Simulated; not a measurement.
## Magnetic state of FeGe from several starts

Does FeGe prefer parallel or opposed moments?

Method: PBEsol; plane-wave spin-polarised DFT, collinear, default PAW files, self-consistent single point.

This is a report of a sequence of runs, with most program output left out.

### Step 1. The starting structure

It takes space group C2/m (No. 12, monoclinic). Conventional cell: a = 11.647 Å, b = 3.966 Å, c = 4.895 Å, α = 90.00°, β = 104.13°, γ = 90.00°. Nearest to Fe lie 4 Fe at 2.45 to 2.62 Å and 6 Ge at 2.46 to 2.47 Å. Nearest to Fe lie 6 Ge at 2.42 to 2.45 Å and 4 Fe at 2.45 to 2.64 Å. Nearest to Fe lie 6 Ge at 2.43 to 2.68 Å and 4 Fe at 2.47 to 2.64 Å. Ge has 6 Fe at 2.42 to 2.68 Å and 2 Ge at 2.68 Å nearest. Ge has 6 Fe at 2.45 to 2.52 Å nearest. Farther neighbours are not listed.

As a file:

```cif
data_structure
_symmetry_space_group_name_H-M 'P 1'
_symmetry_Int_Tables_number 1
_cell_length_a 6.1519
_cell_length_b 6.1519
_cell_length_c 4.8950
_cell_angle_alpha 103.363
_cell_angle_beta 103.363
_cell_angle_gamma 37.612
_cell_volume 109.64
loop_
_atom_site_label
_atom_site_type_symbol
_atom_site_fract_x
_atom_site_fract_y
_atom_site_fract_z
_atom_site_occupancy
Fe1 Fe 0.00000 0.00000 0.00000 1
Fe2 Fe 0.00000 0.00000 0.50000 1
Fe3 Fe 0.79409 0.79409 0.63568 1
Fe4 Fe 0.20591 0.20591 0.36432 1
Ge5 Ge 0.18771 0.18771 0.84895 1
Ge6 Ge 0.81229 0.81229 0.15105 1
Ge7 Ge 0.43126 0.43126 0.70739 1
Ge8 Ge 0.56874 0.56874 0.29261 1
```

### Step 2. Order 1, typed as ferro ++++

The first start has every moment pointing the same way.

input.yaml

```yaml
crystal:
  lattice:
    - [5.8235100157, -1.9831577966, 0.0]
    - [5.8235100157, 1.9831577966, 0.0]
    - [-1.1951642388, 0.0, 4.746852323]
  atoms:
    - { symbol: Fe, position: [0.0, 0.0, 0.0], spin: 2.8 }
    - { symbol: Fe, position: [0.0, 0.0, 0.5], spin: 2.8 }
    - { symbol: Fe, position: [0.794095, 0.794095, 0.6356799], spin: 2.8 }
    - { symbol: Fe, position: [0.205905, 0.205905, 0.3643201], spin: 2.8 }
    - { symbol: Ge, position: [0.18771449, 0.18771449, 0.84894649] }
    - { symbol: Ge, position: [0.81228551, 0.81228551, 0.15105351] }
    - { symbol: Ge, position: [0.4312626, 0.4312626, 0.70739062] }
    - { symbol: Ge, position: [0.5687374, 0.5687374, 0.29260938] }
magnetization:
  spin_polarized: true
kpoints:
  mp_grid: { grid: [10, 10, 8] }
hamiltonian:
  xc: pbesol
scf:
  occupations: { method: fermi_dirac, width: 0.1 }
  lower_state_search: "off"
checkpoint:
  write: ground.run
  compress: false
  write_wavefunctions: false
  write_every: 100000
output:
  write_density: true
  write_potential: true
  elf: true
  volumetric_format: npy
```

Command:

```
dft run input.yaml --threads 4 --pin off --max-ram 15360MiB --backend cpu --events-out ev --progress --plain --runs-dir out
```

It took 2.6 min on 4 threads of Arm Neoverse V2, shared host; peak memory 2.4 GiB; 10 min of CPU time.

Site moment by atom:

```tsv
atom	site moment (μB)
Fe1	1.41
Fe2	1.11
Fe3	1.75
Fe4	1.75
Ge5	-0.05
Ge6	-0.05
Ge7	-0.05
Ge8	-0.05
```

The run ends ferromagnetic, with moments up to 1.75 μB.

Spin density in the ac plane of the conventional cell at fractional y = 0.000, with atoms of Fe and Ge within 0.2 Å of it.

Ten even steps from '0' (0.0 e/Å³) to '9' (3.7 e/Å³), each cell a mean:
```
410000000000000000000000000000004
000000000000000000000000000000001
000000000000000000000000000000000
000000000000000000000000014300000
000000000000000000000000159400000
310000000000000000000000134100002
610000111000000000000000000000004
100001572000000000000000000000001
000002761000000000000000000000000
000001210000000000000000000000000
000000000000000000000000000000000
210000000000000000000000000000000
720000000000000000000000000000014
```
Columns run along a (11.6 Å), rows up along c (4.9 Å), edges of the conventional cell, whose origin can differ from the input's. Atoms in or near the plane, at fractional coordinates: Fe at (0.00, 0.00), Fe at (0.00, 0.50), Fe at (0.79, 0.64), Fe at (0.21, 0.36), Ge at (0.19, 0.85), Ge at (0.81, 0.15), Ge at (0.43, 0.71), Ge at (0.57, 0.29).

Valence density in the ac plane of the conventional cell at fractional y = 0.000, with atoms of Fe and Ge within 0.2 Å of it. It is the smooth field of the valence electrons, not physical close to the nuclei.

Ten steps, logarithmic in the rise over the least value, from '0' (0 e/Å³) to '9' (42 e/Å³), each cell a mean:
```
852114652000000100000000011111157
421137972000012210000000011111134
111137852000147621000000123311111
111123321001389731000000257631011
442111111001367510000001489741113
863111111101123110000001477521137
962112454100000001111101233211158
641115886200000012453110111111146
211126885100000014895100011211123
111114652000000015984100124541111
221111211000000013431000149952112
652111111000000011110000158841125
973111221000000000000000124311148
```
Columns run along a (11.6 Å), rows up along c (4.9 Å), edges of the conventional cell, whose origin can differ from the input's. Atoms in or near the plane, at fractional coordinates: Fe at (0.00, 0.00), Fe at (0.00, 0.50), Fe at (0.79, 0.64), Fe at (0.21, 0.36), Ge at (0.19, 0.85), Ge at (0.81, 0.15), Ge at (0.43, 0.71), Ge at (0.57, 0.29).

ELF in the ac plane of the conventional cell at fractional y = 0.000, with atoms of Fe and Ge within 0.2 Å of it. It is the smooth field of the valence electrons, not physical close to the nuclei.

Ten even steps from '0' (0.02) to '9' (0.83), each cell a mean:
```
852453113321134454310013555554248
423530003322333344200013443333234
235530013433320133200012223322222
223543345444200033200011257632332
432455443344300244311111489732323
863243221244333455433321377533236
962232453224334455433442233233248
632325896222223444212443223454236
323225985211101342001344444455322
323224542221001331002344442135543
222322223321001333223323320015532
652244455420001344433213310035424
973355444420012455431013432354248
```
Columns run along a (11.6 Å), rows up along c (4.9 Å), edges of the conventional cell, whose origin can differ from the input's. Atoms in or near the plane, at fractional coordinates: Fe at (0.00, 0.00), Fe at (0.00, 0.50), Fe at (0.79, 0.64), Fe at (0.21, 0.36), Ge at (0.19, 0.85), Ge at (0.81, 0.15), Ge at (0.43, 0.71), Ge at (0.57, 0.29).

### Step 3. Order 2, typed as antiferro +−+−

Now an order with opposed moments, at the same cutoff and smearing.

input.yaml, the sections that differ from step 2:

```yaml
crystal:
  lattice:
    - [5.8235100157, -1.9831577966, 0.0]
    - [5.8235100157, 1.9831577966, 0.0]
    - [-1.1951642388, 0.0, 4.746852323]
  atoms:
    - { symbol: Fe, position: [0.0, 0.0, 0.0], spin: 2.8 }
    - { symbol: Fe, position: [0.0, 0.0, 0.5], spin: -2.8 }
    - { symbol: Fe, position: [0.794095, 0.794095, 0.6356799], spin: 2.8 }
    - { symbol: Fe, position: [0.205905, 0.205905, 0.3643201], spin: -2.8 }
    - { symbol: Ge, position: [0.18771449, 0.18771449, 0.84894649] }
    - { symbol: Ge, position: [0.81228551, 0.81228551, 0.15105351] }
    - { symbol: Ge, position: [0.4312626, 0.4312626, 0.70739062] }
    - { symbol: Ge, position: [0.5687374, 0.5687374, 0.29260938] }
# magnetization, kpoints, hamiltonian, scf, checkpoint: as in step 2
# output: removed
```

The job ended after 12 min (4 threads; peak memory 6 GiB).

Residual by cycle:

cycle, log10 residual and a bar from the least value:
```
        1        1.2 ##############################
        8       -1.0 ##############
       16       -2.3 #####
       23       -0.7 ################
       31       -1.4 ###########
       38       -0.9 ###############
       46       -2.0 #######
       53       -3.0 
       61       -2.5 ###
       68       -1.5 ###########
       76       -2.7 ##
       83       -2.0 #######
```

The run was cut off at its time limit.

After 83 cycles the residual stands at 0.0098.

### Step 4. Run 3 (antiferro ++−−)

A self-consistent run from these starting moments shows which magnetic state they lead to.

input.yaml, as its differences from that of step 3:

```diff
@@ -7,4 +7,4 @@
     - { symbol: Fe, position: [0.0, 0.0, 0.0], spin: 2.8 }
-    - { symbol: Fe, position: [0.0, 0.0, 0.5], spin: -2.8 }
-    - { symbol: Fe, position: [0.794095, 0.794095, 0.6356799], spin: 2.8 }
+    - { symbol: Fe, position: [0.0, 0.0, 0.5], spin: 2.8 }
+    - { symbol: Fe, position: [0.794095, 0.794095, 0.6356799], spin: -2.8 }
     - { symbol: Fe, position: [0.205905, 0.205905, 0.3643201], spin: -2.8 }
```

The job ended after 99 s (4 threads; peak memory 2.4 GiB).

Site moment by atom:

```tsv
atom	site moment (μB)
Fe1	0.95
Fe2	1.30
Fe3	-1.86
Fe4	-1.86
Ge5	0.01
Ge6	0.01
Ge7	0.00
Ge8	0.00
```

The run ends ferrimagnetic, with moments up to 1.86 μB, 7.52 meV an atom above the first run in free energy.

### Step 5. Order 4, typed as antiferro q=(1/2,1/2,0) +−+−+−−+

Wavevectors q are in fractions of the reciprocal vectors of the first cell as typed.

This order needs a doubled cell of 16 atoms.

input.yaml

```yaml
crystal:
  lattice:
    - [11.6470200314, -3.9663155932, 0.0]
    - [11.6470200314, 0.0, 0.0]
    - [-1.1951642388, 0.0, 4.746852323]
  atoms:
    - { symbol: Fe, position: [0.0, 0.0, 0.0], spin: 2.8 }
    - { symbol: Fe, position: [0.5, 0.0, 0.0], spin: -2.8 }
    - { symbol: Fe, position: [0.0, 0.0, 0.5], spin: 2.8 }
    - { symbol: Fe, position: [0.5, 0.0, 0.5], spin: -2.8 }
    - { symbol: Fe, position: [0.0, 0.794095, 0.6356799], spin: 2.8 }
    - { symbol: Fe, position: [0.5, 0.794095, 0.6356799], spin: -2.8 }
    - { symbol: Fe, position: [0.0, 0.205905, 0.3643201], spin: -2.8 }
    - { symbol: Fe, position: [0.5, 0.205905, 0.3643201], spin: 2.8 }
    - { symbol: Ge, position: [0.0, 0.18771449, 0.84894649] }
    - { symbol: Ge, position: [0.5, 0.18771449, 0.84894649] }
    - { symbol: Ge, position: [0.0, 0.81228551, 0.15105351] }
    - { symbol: Ge, position: [0.5, 0.81228551, 0.15105351] }
    - { symbol: Ge, position: [0.0, 0.4312626, 0.70739062] }
    - { symbol: Ge, position: [0.5, 0.4312626, 0.70739062] }
    - { symbol: Ge, position: [0.0, 0.5687374, 0.29260938] }
    - { symbol: Ge, position: [0.5, 0.5687374, 0.29260938] }
magnetization:
  spin_polarized: true
kpoints:
  mp_grid: { grid: [5, 10, 8] }
hamiltonian:
  xc: pbesol
scf:
  occupations: { method: fermi_dirac, width: 0.1 }
  lower_state_search: "off"
checkpoint:
  write: ground.run
  compress: false
  write_wavefunctions: false
  write_every: 100000
```

Elapsed: 5 min, on 4 threads; peak memory 4.6 GiB.

The run ends antiferromagnetic, with moments up to 1.87 μB, 1.46 meV an atom above the first run in free energy.

### Step 6. Start 5: antiferro q=(0,1/2,1/2) +−+−+−+−

This order needs a doubled cell of 16 atoms.

This run holds the same structure in another cell (a 12.304 → 6.152 Å, b 11.647 → 12.304 Å, c 4.895 → 6.920 Å, α 104.1 → 43.5°, β 103.4 → 57.3°, γ 18.8 → 37.6°).

input.yaml

```yaml
crystal:
  lattice:
    - [5.8235100157, -1.9831577966, 0.0]
    - [11.6470200314, 3.9663155932, 0.0]
    - [4.6283457769, 1.9831577966, 4.746852323]
  atoms:
    - { symbol: Fe, position: [0.0, 0.0, 0.0], spin: 2.8 }
    - { symbol: Fe, position: [0.0, 0.5, 0.0], spin: -2.8 }
    - { symbol: Fe, position: [0.0, 0.75, 0.5], spin: 2.8 }
    - { symbol: Fe, position: [0.0, 0.25, 0.5], spin: -2.8 }
    - { symbol: Fe, position: [0.794095, 0.07920755, 0.6356799], spin: 2.8 }
    - { symbol: Fe, position: [0.794095, 0.57920755, 0.6356799], spin: -2.8 }
    - { symbol: Fe, position: [0.205905, 0.92079245, 0.3643201], spin: 2.8 }
    - { symbol: Fe, position: [0.205905, 0.42079245, 0.3643201], spin: -2.8 }
    - { symbol: Ge, position: [0.18771449, 0.669384, 0.84894649] }
    - { symbol: Ge, position: [0.18771449, 0.169384, 0.84894649] }
    - { symbol: Ge, position: [0.81228551, 0.330616, 0.15105351] }
    - { symbol: Ge, position: [0.81228551, 0.830616, 0.15105351] }
    - { symbol: Ge, position: [0.4312626, 0.86193599, 0.70739062] }
    - { symbol: Ge, position: [0.4312626, 0.36193599, 0.70739062] }
    - { symbol: Ge, position: [0.5687374, 0.13806401, 0.29260938] }
    - { symbol: Ge, position: [0.5687374, 0.63806401, 0.29260938] }
magnetization:
  spin_polarized: true
kpoints:
  mp_grid: { grid: [9, 6, 7] }
hamiltonian:
  xc: pbesol
scf:
  occupations: { method: fermi_dirac, width: 0.1 }
  lower_state_search: "off"
checkpoint:
  write: ground.run
  compress: false
  write_wavefunctions: false
  write_every: 100000
```

Wall time 9.9 min (4 threads); peak memory 6.4 GiB.

The run ends antiferromagnetic, with moments up to 1.55 μB, 39.2 meV an atom above the first run in free energy.

### Step 7. Start 6: antiferro q=(0,1/2,0) +−−++−−+

The cell is doubled to 16 atoms to hold this order.

This run holds the same structure in another cell (c 6.920 → 4.895 Å, α 43.5 → 103.4°, β 57.3 → 103.4°).

input.yaml

```yaml
crystal:
  lattice:
    - [5.8235100157, -1.9831577966, 0.0]
    - [11.6470200314, 3.9663155932, 0.0]
    - [-1.1951642388, 0.0, 4.746852323]
  atoms:
    - { symbol: Fe, position: [0.0, 0.0, 0.0], spin: 2.8 }
    - { symbol: Fe, position: [0.0, 0.5, 0.0], spin: -2.8 }
    - { symbol: Fe, position: [0.0, 0.0, 0.5], spin: -2.8 }
    - { symbol: Fe, position: [0.0, 0.5, 0.5], spin: 2.8 }
    - { symbol: Fe, position: [0.794095, 0.3970475, 0.6356799], spin: 2.8 }
    - { symbol: Fe, position: [0.794095, 0.8970475, 0.6356799], spin: -2.8 }
    - { symbol: Fe, position: [0.205905, 0.1029525, 0.3643201], spin: -2.8 }
    - { symbol: Fe, position: [0.205905, 0.6029525, 0.3643201], spin: 2.8 }
    - { symbol: Ge, position: [0.18771449, 0.093857245, 0.84894649] }
    - { symbol: Ge, position: [0.18771449, 0.593857245, 0.84894649] }
    - { symbol: Ge, position: [0.81228551, 0.406142755, 0.15105351] }
    - { symbol: Ge, position: [0.81228551, 0.906142755, 0.15105351] }
    - { symbol: Ge, position: [0.4312626, 0.2156313, 0.70739062] }
    - { symbol: Ge, position: [0.4312626, 0.7156313, 0.70739062] }
    - { symbol: Ge, position: [0.5687374, 0.2843687, 0.29260938] }
    - { symbol: Ge, position: [0.5687374, 0.7843687, 0.29260938] }
magnetization:
  spin_polarized: true
kpoints:
  mp_grid: { grid: [10, 5, 8] }
hamiltonian:
  xc: pbesol
scf:
  occupations: { method: fermi_dirac, width: 0.1 }
  lower_state_search: "off"
checkpoint:
  write: ground.run
  compress: false
  write_wavefunctions: false
  write_every: 100000
```

Run time: 4.7 min. Hardware: 4 threads; peak memory 6.7 GiB.

The run ends antiferromagnetic, with moments up to 1.59 μB; some typed moments turned over, 26.6 meV an atom above the first run in free energy.

### Step 8. The states side by side

Lowest of the starts tried; no proof of the ground state; «order kept» is no where a typed moment turned over or fell under 0.15 μB. Ranking, by row:

```tsv
typed order	final state	order kept	energy over the lowest (meV an atom)	energy (meV a magnetic atom)	largest moment (μB)	net moment (μB a cell)	atoms
ferro ++++	ferromagnetic	yes	0	0	1.748	5.744	8
antiferro q=(1/2,1/2,0) +-+-+--+	antiferromagnetic	yes	1.461	2.923	1.866	0	16
antiferro ++--	ferrimagnetic	yes	7.52	15.04	1.862	-1.458	8
antiferro q=(0,1/2,0) +--++--+	antiferromagnetic	no	26.6	53.2	1.589	0	16
antiferro q=(0,1/2,1/2) +-+-+-+-	antiferromagnetic	yes	39.17	78.35	1.552	0	16
```

### Step 9. Results

```yaml
lowest_state_found: ferromagnetic (typed ferro ++++)
largest_site_moment_in_that_state: 1.75 μB
net_moment_a_cell_in_that_state: 5.74 μB
next_state: antiferromagnetic, 2.92 meV a magnetic atom higher
```

**Reading.** Of the runs that finished, the ferromagnetic state from the start «ferro ++++» lies lowest, with moments up to 1.75 μB, 2.9 meV a magnetic atom below the next, an antiferromagnetic state. 1 of 5 starts lost or turned typed moments, so their energies belong to the state reached, not the one typed. Not in the ranking, since the run did not finish: «antiferro +−+−». These are free energies at a smearing of 0.1 eV; extrapolated to zero width the step to the next state is 0.415 meV a magnetic atom.

To bear in mind: The k meshes of the cells are not all equivalent, which blurs small differences. Only free energies at a smearing of 0.1 eV are compared; with states at the Fermi level the differences shift at zero width. Only 5 distinct collinear end states were compared; further patterns, canted and longer-period orders are not in the ranking. The cell is a computed entry of a database, at its computed volume; whether it is the phase that this substance takes at low temperature was not checked, so the results belong to this structure alone. The program's own search for lower states was off in the run that this rests on.

[Logs and program files are shortened in this print: banners, set-up blocks, solver, clock and traceback lines can be left out without a mark of their own.]

[Logs are printed without paths, hosts, clocks, repeated set-up lines and the standing remarks that a program may print on its own settings, such as how far it seeks lower states.]

[Hosts, paths, dates, database ids (printed as entryN), source tags and the programs' standing remarks are cut or masked in the printed files.]

[Where a cell is said to come from a database of computed structures, the database is the Materials Project.]
